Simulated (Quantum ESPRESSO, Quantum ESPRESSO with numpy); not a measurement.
# Strain and the band edges of KBr

What does a small strain do to the gap and valleys of KBr? The cell was relaxed beforehand at this level; its volume lies 11.4 % under that of the starting entry.

Calculated with Quantum ESPRESSO 7.5; DFT LDA, scalar-relativistic, plane waves, GBRV ultrasoft pseudopotentials.

Most raw output is cut from this account.

### 1. The structure

It takes space group Fm-3m (No. 225, cubic). The conventional cell has a = 6.340 Å, b = 6.340 Å, c = 6.340 Å, α = 90.00°, β = 90.00°, γ = 90.00°. K has 6 Br at 3.17 Å nearest. Nearest to Br lie 6 K at 3.17 Å. Farther neighbours and most contacts between anions are not listed.

### 2. Ground state

The self-consistent density of the unstrained cell, on which its band runs build.

The input, scf.in:

```
&CONTROL
  calculation = 'scf'
  prefix      = 'x'
  outdir      = './tmp'
  pseudo_dir  = './pseudo'
  tprnfor     = .true.
  tstress     = .true.
/
&SYSTEM
  ibrav       = 0
  nat         = 2
  ntyp        = 2
  ecutwfc     = 40.0
  ecutrho     = 240.0
  occupations = 'fixed'
  nbnd        = 10
/
&ELECTRONS
  conv_thr         = 1.0d-12
  mixing_beta      = 0.7
  electron_maxstep = 100
/
ATOMIC_SPECIES
 K      39.0983  K.upf
 Br     79.9040  Br.upf
CELL_PARAMETERS angstrom
     0.000000000    3.169916673    3.169916673
     3.169916673    0.000000000    3.169916673
     3.169916673    3.169916673    0.000000000
ATOMIC_POSITIONS crystal
 K      0.000000000   0.000000000   0.000000000
 Br     0.500000000   0.500000000   0.500000000
K_POINTS automatic
 6 6 6 0 0 0
```

On the command line:

```
$ OMP_NUM_THREADS=1 mpirun -n 4 pw.x -nk 4 -in scf.in > scf.out
```

The job ended after 5 s (4 MPI ranks of Arm Neoverse V1, shared host; peak memory 0.08 GiB).

This step gave:

```
free energy                  : -1412.0051 eV
energy per atom              : -706.0026 eV
volume per atom              : 31.85 Å³
pressure                     : -0.3540 GPa
gap on the ground-state mesh : 4.363 eV
```

At this level the gap is 4.36 eV on the k-mesh of the self-consistent run, which can miss the band edges.

### 3. Effective masses

The curvature is taken from levels at small steps around each extremum, in 13 directions and at two step lengths.

The input, bands.in:

```
&CONTROL
  verbosity = 'high'
  calculation = 'bands'
  prefix      = 'x'
  outdir      = './tmp'
  pseudo_dir  = './pseudo'
/
&SYSTEM
  nbnd = 16
  ibrav       = 0
  nat         = 2
  ntyp        = 2
  ecutwfc     = 40.0
  ecutrho     = 240.0
  occupations = 'fixed'
/
&ELECTRONS
  diago_full_acc = .true.
  diago_thr_init = 1.0d-9
  conv_thr         = 1.0d-12
  mixing_beta      = 0.7
  electron_maxstep = 100
/
ATOMIC_SPECIES
 K      39.0983  K.upf
 Br     79.9040  Br.upf
CELL_PARAMETERS angstrom
     0.000000000    3.169916673    3.169916673
     3.169916673    0.000000000    3.169916673
     3.169916673    3.169916673    0.000000000
ATOMIC_POSITIONS crystal
 K      0.000000000   0.000000000   0.000000000
 Br     0.500000000   0.500000000   0.500000000
K_POINTS crystal
 106
   0.000000000  0.000000000  0.000000000 1
   0.000000000  0.004036063  0.004036063 1
   0.004036063  0.000000000  0.004036063 1
   0.004036063  0.004036063  0.000000000 1
   0.002853928  0.002853928  0.005707855 1
  -0.002853928  0.002853928  0.000000000 1
   0.002853928  0.005707855  0.002853928 1
  -0.002853928  0.000000000  0.002853928 1
      [... 98 more points cut here ...]
```

On the command line:

```
$ OMP_NUM_THREADS=1 mpirun -n 4 pw.x -nk 4 -in bands.in > bands.out
```

The job ended after 20 s (4 MPI ranks; peak memory 0.08 GiB).

Numbers from this step:

```yaml
gap: 4.363 eV
least_direct_gap_at_the_extrema: 4.363 eV
```

Principal masses from central differences at 0.008 and 0.03 1/Å; none where several bands meet, where no mass tensor could be fitted or where the gap at the point is too small for a parabola; 0.04 and 0.08 1/Å away from Γ, extrapolated to zero step, since the plane-wave count jumps with k. Band extrema:

| band | point | k1 | k2 | k3 | valleys in the zone | degeneracy | E - E_VBM (eV) | direct gap there (eV) | m1 (m_e) | m2 (m_e) | m3 (m_e) | DOS mass of one valley (m_e) | conductivity mass (m_e) | non-parabolicity (1/eV) |
| --- | --- | --- | --- | --- | --- | --- | --- | --- | --- | --- | --- | --- | --- | --- |
| conduction | Γ | 0 | 0 | 0 | 1 | 1 | 4.363 | 4.363 | 0.34 | 0.34 | 0.34 | 0.34 | 0.34 | - |
| valence | Γ | 0 | 0 | 0 | 1 | 3 | 0 | 4.363 | - | - | - | - | - | - |

The refined gap is 4.363 eV, within a few meV of the value on the ground-state mesh. The valence top is threefold here, which spin–orbit coupling would split.

### 4. Ground state of the strained cell: uniform, +1 %

Uniform scaling of the cell gives the volume potentials and the stiffness against it.

The cell differs from the one that the last finished run ended in (a 4.483 → 4.528 Å, b 4.483 → 4.528 Å, c 4.483 → 4.528 Å).

scf.in, as its differences from that of step 2:

```diff
@@ -18,3 +18,3 @@
 &ELECTRONS
-  conv_thr         = 1.0d-12
+  conv_thr         = 1.0d-10
   mixing_beta      = 0.7
@@ -26,5 +26,5 @@
 CELL_PARAMETERS angstrom
-     0.000000000    3.169916673    3.169916673
-     3.169916673    0.000000000    3.169916673
-     3.169916673    3.169916673    0.000000000
+     0.000000000    3.201615840    3.201615840
+     3.201615840    0.000000000    3.201615840
+     3.201615840    3.201615840    0.000000000
 ATOMIC_POSITIONS crystal
@@ -33,2 +33,2 @@
 K_POINTS automatic
- 6 6 6 0 0 0
+ 4 4 4 0 0 0
```

On the command line:

```
$ OMP_NUM_THREADS=1 mpirun -n 4 pw.x -nk 4 -in scf.in > scf.out
```

It took 3.8 s on 4 MPI ranks; peak memory 0.31 GiB; 15 s of CPU time.

A gap read on the k-mesh alone can miss the band edges.

### 5. Strained cell: uniform, +1 %

The levels at the band extrema in this cell.

The input, bands.in:

```
&CONTROL
  verbosity = 'high'
  calculation = 'bands'
  prefix      = 'x'
  outdir      = './tmp'
  pseudo_dir  = './pseudo'
/
&SYSTEM
  nbnd = 16
  ibrav       = 0
  nat         = 2
  ntyp        = 2
  ecutwfc     = 40.0
  ecutrho     = 240.0
  occupations = 'fixed'
/
&ELECTRONS
  diago_full_acc = .true.
  diago_thr_init = 1.0d-9
  conv_thr         = 1.0d-10
  mixing_beta      = 0.7
  electron_maxstep = 100
/
ATOMIC_SPECIES
 K      39.0983  K.upf
 Br     79.9040  Br.upf
CELL_PARAMETERS angstrom
     0.000000000    3.201615840    3.201615840
     3.201615840    0.000000000    3.201615840
     3.201615840    3.201615840    0.000000000
ATOMIC_POSITIONS crystal
 K      0.000000000   0.000000000   0.000000000
 Br     0.500000000   0.500000000   0.500000000
K_POINTS crystal
 2
   0.000000000  0.000000000  0.000000000 1
   0.000000000  0.000000000  0.000000000 1
```

On the command line:

```
$ OMP_NUM_THREADS=1 mpirun -n 4 pw.x -nk 4 -in bands.in > bands.out
```

The job ended after 1.6 s (4 MPI ranks; peak memory 0.31 GiB).

From the highest filled level of the list; bands 1 to 8 are filled. Levels at the listed points:

| k1 | k2 | k3 | band 6 (eV) | band 7 (eV) | band 8 (eV) | band 9 (eV) | band 10 (eV) | band 11 (eV) |
| --- | --- | --- | --- | --- | --- | --- | --- | --- |
| 0 | 0 | 0 | 0 | 0 | 0 | 4.274 | 7.358 | 7.358 |
| 0 | 0 | 0 | 0 | 0 | 0 | 4.274 | 7.358 | 7.358 |

### 6. Ground state of the strained cell: uniform, -1 %

The opposite sign, so that central differences cancel the even orders.

The cell differs from the one that the last finished run ended in (a 4.528 → 4.438 Å, b 4.528 → 4.438 Å, c 4.528 → 4.438 Å).

scf.in, as its differences from that of step 4:

```diff
@@ -26,5 +26,5 @@
 CELL_PARAMETERS angstrom
-     0.000000000    3.201615840    3.201615840
-     3.201615840    0.000000000    3.201615840
-     3.201615840    3.201615840    0.000000000
+     0.000000000    3.138217506    3.138217506
+     3.138217506    0.000000000    3.138217506
+     3.138217506    3.138217506    0.000000000
 ATOMIC_POSITIONS crystal
```

On the command line:

```
$ OMP_NUM_THREADS=1 mpirun -n 4 pw.x -nk 4 -in scf.in > scf.out
```

Run time: 3.4 s. Hardware: 4 MPI ranks; peak memory 0.31 GiB; 13 s of CPU time.

The run ends at a pressure of 0.35 GPa.

### 7. Strained cell: uniform, -1 %

bands.in, as its differences from that of step 5:

```diff
@@ -27,5 +27,5 @@
 CELL_PARAMETERS angstrom
-     0.000000000    3.201615840    3.201615840
-     3.201615840    0.000000000    3.201615840
-     3.201615840    3.201615840    0.000000000
+     0.000000000    3.138217506    3.138217506
+     3.138217506    0.000000000    3.138217506
+     3.138217506    3.138217506    0.000000000
 ATOMIC_POSITIONS crystal
```

On the command line:

```
$ OMP_NUM_THREADS=1 mpirun -n 4 pw.x -nk 4 -in bands.in > bands.out
```

The job ended after 1.6 s (4 MPI ranks; peak memory 0.31 GiB).

From the highest filled level of the list; bands 1 to 8 are filled. Levels at the listed points:

| k1 | k2 | k3 | band 6 (eV) | band 7 (eV) | band 8 (eV) | band 9 (eV) | band 10 (eV) | band 11 (eV) |
| --- | --- | --- | --- | --- | --- | --- | --- | --- |
| 0 | 0 | 0 | 0 | 0 | 0 | 4.456 | 7.339 | 7.339 |
| 0 | 0 | 0 | 0 | 0 | 0 | 4.456 | 7.339 | 7.339 |

### 8. Ground state of the strained cell: along z, +1 %

A stretch along z lowers the symmetry: it can split degenerate edges and shift valleys on the z axis against those on x and y.

The cell differs from the one that the last finished run ended in (a 4.438 → 4.505 Å, b 4.438 → 4.505 Å, c 4.438 → 4.483 Å, γ 60.0 → 59.7°).

scf.in, as its differences from that of step 6:

```diff
@@ -26,5 +26,5 @@
 CELL_PARAMETERS angstrom
-     0.000000000    3.138217506    3.138217506
-     3.138217506    0.000000000    3.138217506
-     3.138217506    3.138217506    0.000000000
+     0.000000000    3.169916673    3.201615840
+     3.169916673    0.000000000    3.201615840
+     3.169916673    3.169916673    0.000000000
 ATOMIC_POSITIONS crystal
```

On the command line:

```
$ OMP_NUM_THREADS=1 mpirun -n 4 pw.x -nk 4 -in scf.in > scf.out
```

Elapsed: 4.6 s, on 4 MPI ranks; peak memory 0.31 GiB.

The run ends at a pressure of -0.55 GPa.

### 9. Strained cell: along z, +1 %

bands.in, as its differences from that of step 7:

```diff
@@ -27,5 +27,5 @@
 CELL_PARAMETERS angstrom
-     0.000000000    3.138217506    3.138217506
-     3.138217506    0.000000000    3.138217506
-     3.138217506    3.138217506    0.000000000
+     0.000000000    3.169916673    3.201615840
+     3.169916673    0.000000000    3.201615840
+     3.169916673    3.169916673    0.000000000
 ATOMIC_POSITIONS crystal
```

On the command line:

```
$ OMP_NUM_THREADS=1 mpirun -n 4 pw.x -nk 4 -in bands.in > bands.out
```

It took 1.6 s on 4 MPI ranks; peak memory 0.31 GiB; 6.3 s of CPU time.

From the highest filled level of the list; bands 1 to 8 are filled. Levels at the listed points:

| k1 | k2 | k3 | band 6 (eV) | band 7 (eV) | band 8 (eV) | band 9 (eV) | band 10 (eV) | band 11 (eV) |
| --- | --- | --- | --- | --- | --- | --- | --- | --- |
| 0 | 0 | 0 | -0.0104 | 0 | 0 | 4.329 | 7.305 | 7.373 |
| 0 | 0 | 0 | -0.0104 | 0 | 0 | 4.329 | 7.305 | 7.373 |

### 10. Ground state of the strained cell: along z, -1 %

The cell differs from the one that the last finished run ended in (a 4.505 → 4.461 Å, b 4.505 → 4.461 Å, α 60.2 → 59.8°, β 60.2 → 59.8°, γ 59.7 → 60.3°).

scf.in, as its differences from that of step 8:

```diff
@@ -26,4 +26,4 @@
 CELL_PARAMETERS angstrom
-     0.000000000    3.169916673    3.201615840
-     3.169916673    0.000000000    3.201615840
+     0.000000000    3.169916673    3.138217506
+     3.169916673    0.000000000    3.138217506
      3.169916673    3.169916673    0.000000000
```

On the command line:

```
$ OMP_NUM_THREADS=1 mpirun -n 4 pw.x -nk 4 -in scf.in > scf.out
```

Wall time 4.8 s (4 MPI ranks); peak memory 0.31 GiB; 19 s of CPU time.

The run ends at a pressure of -0.13 GPa.

### 11. Strained cell: along z, -1 %

bands.in, as its differences from that of step 9:

```diff
@@ -27,4 +27,4 @@
 CELL_PARAMETERS angstrom
-     0.000000000    3.169916673    3.201615840
-     3.169916673    0.000000000    3.201615840
+     0.000000000    3.169916673    3.138217506
+     3.169916673    0.000000000    3.138217506
      3.169916673    3.169916673    0.000000000
```

On the command line:

```
$ OMP_NUM_THREADS=1 mpirun -n 4 pw.x -nk 4 -in bands.in > bands.out
```

Elapsed: 1.6 s, on 4 MPI ranks; peak memory 0.31 GiB.

From the highest filled level of the list; bands 1 to 8 are filled. Levels at the listed points:

| k1 | k2 | k3 | band 6 (eV) | band 7 (eV) | band 8 (eV) | band 9 (eV) | band 10 (eV) | band 11 (eV) |
| --- | --- | --- | --- | --- | --- | --- | --- | --- |
| 0 | 0 | 0 | -0.0122 | -0.0122 | 0 | 4.384 | 7.316 | 7.316 |
| 0 | 0 | 0 | -0.0122 | -0.0122 | 0 | 4.384 | 7.316 | 7.316 |

### 12. Ground state of the strained cell: shear along [111], +1 %

A shear along [111] gives the trigonal potential and C44.

The cell differs from the one that the last finished run ended in (a 4.461 → 4.528 Å, b 4.461 → 4.528 Å, c 4.483 → 4.528 Å, α 59.8 → 58.7°, β 59.8 → 58.7°, γ 60.3 → 58.7°).

scf.in, as its differences from that of step 10:

```diff
@@ -26,5 +26,5 @@
 CELL_PARAMETERS angstrom
-     0.000000000    3.169916673    3.138217506
-     3.169916673    0.000000000    3.138217506
-     3.169916673    3.169916673    0.000000000
+     0.063398333    3.201615840    3.201615840
+     3.201615840    0.063398333    3.201615840
+     3.201615840    3.201615840    0.063398333
 ATOMIC_POSITIONS crystal
```

On the command line:

```
$ OMP_NUM_THREADS=1 mpirun -n 4 pw.x -nk 4 -in scf.in > scf.out
```

Run time: 4.7 s. Hardware: 4 MPI ranks; peak memory 0.31 GiB.

The run ends at a pressure of -0.35 GPa.

### 13. Strained cell: shear along [111], +1 %

bands.in, as its differences from that of step 11:

```diff
@@ -27,5 +27,5 @@
 CELL_PARAMETERS angstrom
-     0.000000000    3.169916673    3.138217506
-     3.169916673    0.000000000    3.138217506
-     3.169916673    3.169916673    0.000000000
+     0.063398333    3.201615840    3.201615840
+     3.201615840    0.063398333    3.201615840
+     3.201615840    3.201615840    0.063398333
 ATOMIC_POSITIONS crystal
```

On the command line:

```
$ OMP_NUM_THREADS=1 mpirun -n 4 pw.x -nk 4 -in bands.in > bands.out
```

Run time: 1.8 s. Hardware: 4 MPI ranks; peak memory 0.31 GiB.

From the highest filled level of the list; bands 1 to 8 are filled. Levels at the listed points:

| k1 | k2 | k3 | band 6 (eV) | band 7 (eV) | band 8 (eV) | band 9 (eV) | band 10 (eV) | band 11 (eV) |
| --- | --- | --- | --- | --- | --- | --- | --- | --- |
| 0 | 0 | 0 | -0.0762 | 0 | 0 | 4.333 | 7.154 | 7.412 |
| 0 | 0 | 0 | -0.0762 | 0 | 0 | 4.333 | 7.154 | 7.412 |

### 14. Ground state of the strained cell: shear along [111], -1 %

The same strain reversed: the difference of the two runs gives the linear term.

The cell differs from the one that the last finished run ended in (a 4.528 → 4.439 Å, b 4.528 → 4.439 Å, c 4.528 → 4.439 Å, α 58.7 → 61.3°, β 58.7 → 61.3°, γ 58.7 → 61.3°).

scf.in, as its differences from that of step 12:

```diff
@@ -26,5 +26,5 @@
 CELL_PARAMETERS angstrom
-     0.063398333    3.201615840    3.201615840
-     3.201615840    0.063398333    3.201615840
-     3.201615840    3.201615840    0.063398333
+    -0.063398333    3.138217506    3.138217506
+     3.138217506   -0.063398333    3.138217506
+     3.138217506    3.138217506   -0.063398333
 ATOMIC_POSITIONS crystal
```

On the command line:

```
$ OMP_NUM_THREADS=1 mpirun -n 4 pw.x -nk 4 -in scf.in > scf.out
```

Wall time 4.5 s (4 MPI ranks); peak memory 0.31 GiB.

The run ends at a pressure of -0.35 GPa.

### 15. Strained cell: shear along [111], -1 %

bands.in, as its differences from that of step 13:

```diff
@@ -27,5 +27,5 @@
 CELL_PARAMETERS angstrom
-     0.063398333    3.201615840    3.201615840
-     3.201615840    0.063398333    3.201615840
-     3.201615840    3.201615840    0.063398333
+    -0.063398333    3.138217506    3.138217506
+     3.138217506   -0.063398333    3.138217506
+     3.138217506    3.138217506   -0.063398333
 ATOMIC_POSITIONS crystal
```

On the command line:

```
$ OMP_NUM_THREADS=1 mpirun -n 4 pw.x -nk 4 -in bands.in > bands.out
```

The job ended after 1.8 s (4 MPI ranks; peak memory 0.31 GiB).

From the highest filled level of the list; bands 1 to 8 are filled. Levels at the listed points:

| k1 | k2 | k3 | band 6 (eV) | band 7 (eV) | band 8 (eV) | band 9 (eV) | band 10 (eV) | band 11 (eV) |
| --- | --- | --- | --- | --- | --- | --- | --- | --- |
| 0 | 0 | 0 | -0.0712 | -0.0712 | 0 | 4.311 | 7.211 | 7.211 |
| 0 | 0 | 0 | -0.0712 | -0.0712 | 0 | 4.311 | 7.211 | 7.211 |

### 16. Deformation potentials

Levels of different cells share no zero. Differences between bands need none; single edges are taken against the potential at the nuclei and a deep semicore band.

This step: DFT LDA, scalar-relativistic, plane waves, GBRV ultrasoft pseudopotentials (Quantum ESPRESSO with numpy post-processing).

This step gave:

```yaml
bulk_modulus: 21.4 GPa
conduction_volume_potential: -1.353 eV, from the deepest semicore band
valence_volume_potential: 1.673 eV, from the deepest semicore band
c11: 53.8 GPa
c12: 4.7 GPa
c44: 4.9 GPa
shear_deformation_potential_b: -0.376 eV (Bir-Pikus, valence band at Γ)
shear_deformation_potential_d: -1.418 eV (Bir-Pikus, valence band at Γ)
effective_acoustic_potentials: 1.35, 2.49 eV, electrons and holes, as the scattering model takes them: the volume part, with a shear part where a uniaxial potential or b and d were obtained; below cubic symmetry the r.m.s. over the strain directions that were run, each counted once
volume_deformation_potential_of_the_gap: -3.027 eV, dE_gap/dlnV
pressure_coefficient_of_the_gap: 141.1 meV/GPa
```

Central differences at +-0.01; hydro per unit volume strain; trig: xy = yz = xz; mean over a degenerate set; potential at the nuclei: smooth potential under a Gaussian of 0.2 Å, mean over atoms; neither reference gives absolute potentials. Deformation, by row:

| strain | band | point | kx (Å⁻¹) | ky (Å⁻¹) | kz (Å⁻¹) | dE/d(strain), from the electrostatic potential at the nuclei (eV) | the same from the deepest semicore band (eV) | lowest branch less the mean (eV) | highest branch less the mean (eV) |
| --- | --- | --- | --- | --- | --- | --- | --- | --- | --- |
| hydro | conduction | Γ | 0 | 0 | 0 | -2.163 | -1.353 | - | - |
| hydro | valence | Γ | 0 | 0 | 0 | 0.864 | 1.673 | 0 | 0 |
| zz | conduction | Γ | 0 | 0 | 0 | -2.155 | -1.349 | - | - |
| zz | valence | Γ | 0 | 0 | 0 | 0.865 | 1.671 | -0.752 | 0.376 |
| trig | conduction | Γ | 0 | 0 | 0 | -0.02 | -0.017 | - | - |
| trig | valence | Γ | 0 | 0 | 0 | 0.007 | 0.01 | -4.913 | 2.457 |

One per cent more volume, by uniform scaling, moves the gap of 4.36 eV by -30 meV.

### 17. Results

```
bulk modulus                            : 21.4 GPa
conduction volume potential             : -1.353 eV, from the deepest semicore band
valence volume potential                : 1.673 eV, from the deepest semicore band
C11                                     : 53.8 GPa
C12                                     : 4.7 GPa
C44                                     : 4.9 GPa
shear deformation potential b           : -0.376 eV (Bir-Pikus, valence band at Γ)
shear deformation potential d           : -1.418 eV (Bir-Pikus, valence band at Γ)
effective acoustic potentials           : 1.35, 2.49 eV, electrons and holes, as the scattering model takes them: the volume part, with a shear part where a uniaxial potential or b and d were obtained; below cubic symmetry the r.m.s. over the strain directions that were run, each counted once
volume deformation potential of the gap : -3.027 eV, dE_gap/dlnV
pressure coefficient of the gap         : 141.1 meV/GPa
```

In words: The gap changes by -3.03 eV per unit of uniform volume strain, and by 141 meV per GPa of hydrostatic pressure. Uniform shrinking of the cell opens the gap. Differences between bands need no reference. Shifts of a single edge depend on the reference, and neither one used here is absolute. Spin–orbit coupling is left out, which can shift and split bands of the heavier elements.

[Launcher and loader lines and one remark on files are left out of these logs.]

[Logs are printed without paths, hosts, clocks, repeated set-up lines and the standing remarks that a program may print on its own settings, such as how far it seeks lower states.]

[Hosts, paths, dates, database ids (printed as entryN), source tags and the programs' standing remarks are cut or masked in the printed files.]
